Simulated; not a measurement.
Computed results, one entry a study. Some values are withheld and marked by numbers in brackets.

### NbC (Fm-3m): converging λ and the resistivity

The structure is cubic, space group Fm-3m (No. 225). The conventional cell has a = 4.485 Å, b = 4.485 Å, c = 4.485 Å, α = 90.00°, β = 90.00°, γ = 90.00°. Nearest to Nb lie 6 C at 2.24 Å. Nearest to C lie 6 Nb at 2.24 Å. Farther neighbours are not listed.

| Quantity | Value |
| --- | --- |
| method | DFT PBE, scalar-relativistic, plane waves, PAW; PAW set soft_1 |
| program | unnamed code |
| settings of one run | cutoff 420 eV, 16×16×16 k-mesh, Methfessel-Paxton occupations, smearing width 0.2 eV, 16×16×16 scattering mesh, 4×4×4 q-mesh, PAW set soft 1 |
| notes | In the run quoted no mode is imaginary at the wavevectors of the 4×4×4 mesh; another run of the session found or stopped at an imaginary mode. Only scattering by harmonic phonons counts; impurities, grain boundaries and thermal expansion are left out. |
| run | PBE, q 4×4×4, k 16×16×16, scattering 16×16×16 (k mesh 16×16×16) |
| coupling constant λ | 0.863 |
| log mean phonon energy ħω_log | 26.6 meV |
| states at the Fermi level | 0.37 states/eV/spin/cell |
| resistivity at 300 K | 20.6 μΩ cm |
| Drude plasma energy | 7.38 eV |
| resistivity times mean free path | 7.24 × 10⁻¹⁶ Ω m² |
| Hall coefficient at 300 K | -6.0 × 10⁻¹¹ m³/C |
| change between its two finest scattering meshes | λ 3 %, resistivity at 300 K 4 % |
| time of that run | 19 s |

Over the 3 runs that ended, ρ(300 K) of NbC (Fm-3m) spans 18.9 to 20.6 μΩ cm and λ 0.813 to 0.865; the run with Gaussian smearing of 0.4 eV lies farthest from the median resistivity of 20.6 (-8 %). The Sommerfeld coefficient follows from γ = (π²/3) k_B² N(E_F)(1 + λ) with both spins counted, 3.25 with the factor and 1.74 without (mJ/(mol K²), run with k mesh 16×16×16).

**Pt (Fm-3m): converging λ and the resistivity**

Symmetry: Fm-3m, No. 225, cubic system. The conventional cell has a = 3.971 Å, b = 3.971 Å, c = 3.971 Å, α = 90.00°, β = 90.00°, γ = 90.00°. Pt has 12 Pt at 2.81 Å nearest.

* method: DFT PBE, scalar-relativistic, plane waves, PAW; PAW set soft_1
* program: unnamed code
* settings of one run: cutoff 420 eV, 16×16×16 k-mesh, Methfessel-Paxton occupations, smearing width 0.2 eV, 20×20×20 scattering mesh, 4×4×4 q-mesh, PAW set soft 1
* notes: No spin–orbit coupling, which matters for Pt. The Sommerfeld coefficient follows from γ = (π²/3) k_B² N(E_F)(1 + λ) with both spins counted, 8.21 with the factor and 5.17 without (mJ/(mol K²), run with k mesh 16×16×16). In the run quoted no mode is imaginary at the wavevectors of the 4×4×4 mesh; another run of the session found or stopped at an imaginary mode. Only scattering by harmonic phonons counts; impurities, grain boundaries and thermal expansion are left out.
* run: PBE, q 4×4×4, k 16×16×16, scattering 20×20×20 (k mesh 16×16×16)
* coupling constant λ: 0.589
* log mean phonon energy ħω_log: 9.33 meV
* states at the Fermi level: 1.10 states/eV/spin/cell
* resistivity at 300 K: 9.49 μΩ cm
* Drude plasma energy: 8.61 eV
* resistivity times mean free path: 3.67 × 10⁻¹⁶ Ω m²
* Hall coefficient at 300 K: -1.5 × 10⁻¹¹ m³/C
* change between its two finest scattering meshes: λ 3 %, resistivity at 300 K 2 %
* time of that run: 34 s

Over the 9 runs that ended, ρ(300 K) of Pt (Fm-3m) spans 8.75 to 10.0 μΩ cm and λ 0.535 to 0.642; the run with Gaussian smearing of 0.4 eV lies farthest from the median resistivity of 9.58 (-9 %). The comparison with experiment below shows seven of the runs, the lowest and the highest resistivity among them.

## Which settings matter for the resistivity of Rh (Fm-3m)

Symmetry: Fm-3m, No. 225, cubic system. Conventional cell: a = 3.830 Å, b = 3.830 Å, c = 3.830 Å, α = 90.00°, β = 90.00°, γ = 90.00°. Nearest to Rh lie 12 Rh at 2.71 Å.

- method: DFT PBE, scalar-relativistic, plane waves, PAW; PAW set soft_1
- program: unnamed code
- settings of one run: cutoff 420 eV, 20×20×20 k-mesh, Methfessel-Paxton occupations, smearing width 0.2 eV, 20×20×20 scattering mesh, 4×4×4 q-mesh, PAW set soft 1
- notes: The resistivity is not converged: the component that moves most changes by 16 % between the two finest meshes at 300 K. The Sommerfeld coefficient follows from γ = (π²/3) k_B² N(E_F)(1 + λ) with both spins counted, 4.36 with the factor and 3.14 without (mJ/(mol K²), run with k mesh 20×20×20). In the run quoted no mode is imaginary at the wavevectors of the 4×4×4 mesh; another run of the session found or stopped at an imaginary mode. Only scattering by harmonic phonons counts; impurities, grain boundaries and thermal expansion are left out.
- run: PBE, q 4×4×4, k 20×20×20, scattering 20×20×20 (k mesh 20×20×20)
- coupling constant λ: 0.391
- log mean phonon energy ħω_log: 20.6 meV
- states at the Fermi level: 0.665 states/eV/spin/cell
- resistivity at 300 K: 5.18 μΩ cm
- Drude plasma energy: 9.54 eV
- resistivity times mean free path: 3.45 × 10⁻¹⁶ Ω m²
- Hall coefficient at 300 K: 7.3 × 10⁻¹¹ m³/C
- change between its two finest scattering meshes: λ 9 %, resistivity at 300 K 16 %
- time of that run: 45 s

Over the 9 runs that ended, ρ(300 K) of Rh (Fm-3m) spans 4.93 to 5.62 μΩ cm and λ 0.379 to 0.405; the run with scattering mesh 12×12×12 lies farthest from the median resistivity of 5.11 (+10 %). The comparison with experiment below shows seven of the runs, the lowest and the highest resistivity among them.

## Which settings matter for the resistivity of Ir (Fm-3m)

The structure is cubic, space group Fm-3m (No. 225). The conventional cell has a = 3.871 Å, b = 3.871 Å, c = 3.871 Å, α = 90.00°, β = 90.00°, γ = 90.00°. Nearest to Ir lie 12 Ir at 2.74 Å.

| Item | Value |
| --- | --- |
| method | DFT PBE, scalar-relativistic, plane waves, PAW; PAW set soft_1 |
| program | unnamed code |
| settings of one run | cutoff 420 eV, 20×20×20 k-mesh, Methfessel-Paxton occupations, smearing width 0.2 eV, 20×20×20 scattering mesh, 4×4×4 q-mesh, PAW set soft 1 |
| notes | No spin–orbit coupling, which matters for Ir. In the run quoted no mode is imaginary at the wavevectors of the 4×4×4 mesh; another run of the session found or stopped at an imaginary mode. Only scattering by harmonic phonons counts; impurities, grain boundaries and thermal expansion are left out. |
| run | PBE, q 4×4×4, k 20×20×20, scattering 20×20×20 (k mesh 20×20×20) |
| coupling constant λ | 0.414 |
| log mean phonon energy ħω_log | 17.4 meV |
| states at the Fermi level | 0.470 states/eV/spin/cell |
| resistivity at 300 K | 5.20 μΩ cm |
| Drude plasma energy | 10.1 eV |
| resistivity times mean free path | 3.89 × 10⁻¹⁶ Ω m² |
| Hall coefficient at 300 K | 4.4 × 10⁻¹¹ m³/C |
| change between its two finest scattering meshes | λ 8 %, resistivity at 300 K 4 % |
| time of that run | 30 s |

Over the 9 runs that ended, ρ(300 K) of Ir (Fm-3m) spans 4.75 to 5.66 μΩ cm and λ 0.381 to 0.432; the run with phonons by Fourier interpolation alone lies farthest from the median resistivity of 5.24 (-9 %). The comparison with experiment below shows seven of the runs, the lowest and the highest resistivity among them.

## Au (Fm-3m): converging λ and the resistivity

It takes space group Fm-3m (No. 225, cubic). The conventional cell has a = 4.159 Å, b = 4.159 Å, c = 4.159 Å, α = 90.00°, β = 90.00°, γ = 90.00°. Nearest to Au lie 12 Au at 2.94 Å.

| Item | Value |
| --- | --- |
| method | DFT PBE, scalar-relativistic, plane waves, PAW; PAW set soft_1 |
| program | unnamed code |
| settings of one run | cutoff 420 eV, 16×16×16 k-mesh, Methfessel-Paxton occupations, smearing width 0.2 eV, 16×16×16 scattering mesh, 4×4×4 q-mesh, PAW set soft 1 |
| notes | No spin–orbit coupling, which matters for Au. In the run quoted no mode is imaginary at the wavevectors of the 4×4×4 mesh; another run of the session found or stopped at an imaginary mode. Only scattering by harmonic phonons counts; impurities, grain boundaries and thermal expansion are left out. |
| run | PBE, q 4×4×4, k 16×16×16, scattering 16×16×16 (k mesh 16×16×16) |
| coupling constant λ | 0.197 |
| log mean phonon energy ħω_log | 8.26 meV |
| states at the Fermi level | 0.147 states/eV/spin/cell |
| resistivity at 300 K | [1] |
| Drude plasma energy | 8.71 eV |
| resistivity times mean free path | 8.69 × 10⁻¹⁶ Ω m² |
| Hall coefficient at 300 K | -8.1 × 10⁻¹¹ m³/C |
| change between its two finest scattering meshes | λ 4 % |
| time of that run | 18 s |

**Question.** What are the withheld values?

[1] resistivity at 300 K (Au (Fm-3m)): 2.98 μΩ cm. The high-temperature form ρ = 2π k_B T λ_tr/(ħ ε₀ ω_p²) gives 3.16 μΩ cm along x at 300 K, against 2.98 from the Boltzmann equation.

Wall times in the study that this comes from, which may hold more runs than are used here (PBE, 1 to 2 atoms), all on 1 × NVIDIA GB200 (shared by up to 2 runs) with 16 threads of Arm Neoverse V2, shared host:

| run | k-mesh | cutoff | q-mesh | dense mesh | runs | wall time |
| --- | --- | --- | --- | --- | --- | --- |
| SCF | 8×8×8 | 420 eV | – | – | 5 | 0.86 to 1.1 s each |
| cell relaxation | 8×8×8 to 14×14×14 | 420 eV | – | – | 9 | 2.4 to 4.5 s each |
| DFPT phonons and electron-phonon coupling | 8×8×8 to 20×20×20 | 420 eV to 600 eV | 4×4×4 to 6×6×6 | 12×12×12 to 28×28×28 | 34 | 9.9 to 83 s each |
| DFPT phonons and electron-phonon coupling (altered settings) | 6×6×6 to 12×12×12 | 420 eV | 2×2×2 to 4×4×4 | 12×12×12 to 20×20×20 | 9 | 6.2 to 37 s each |

[Hosts, paths, dates, database ids (printed as entryN), source tags and the programs' standing remarks are cut or masked in the printed files.]
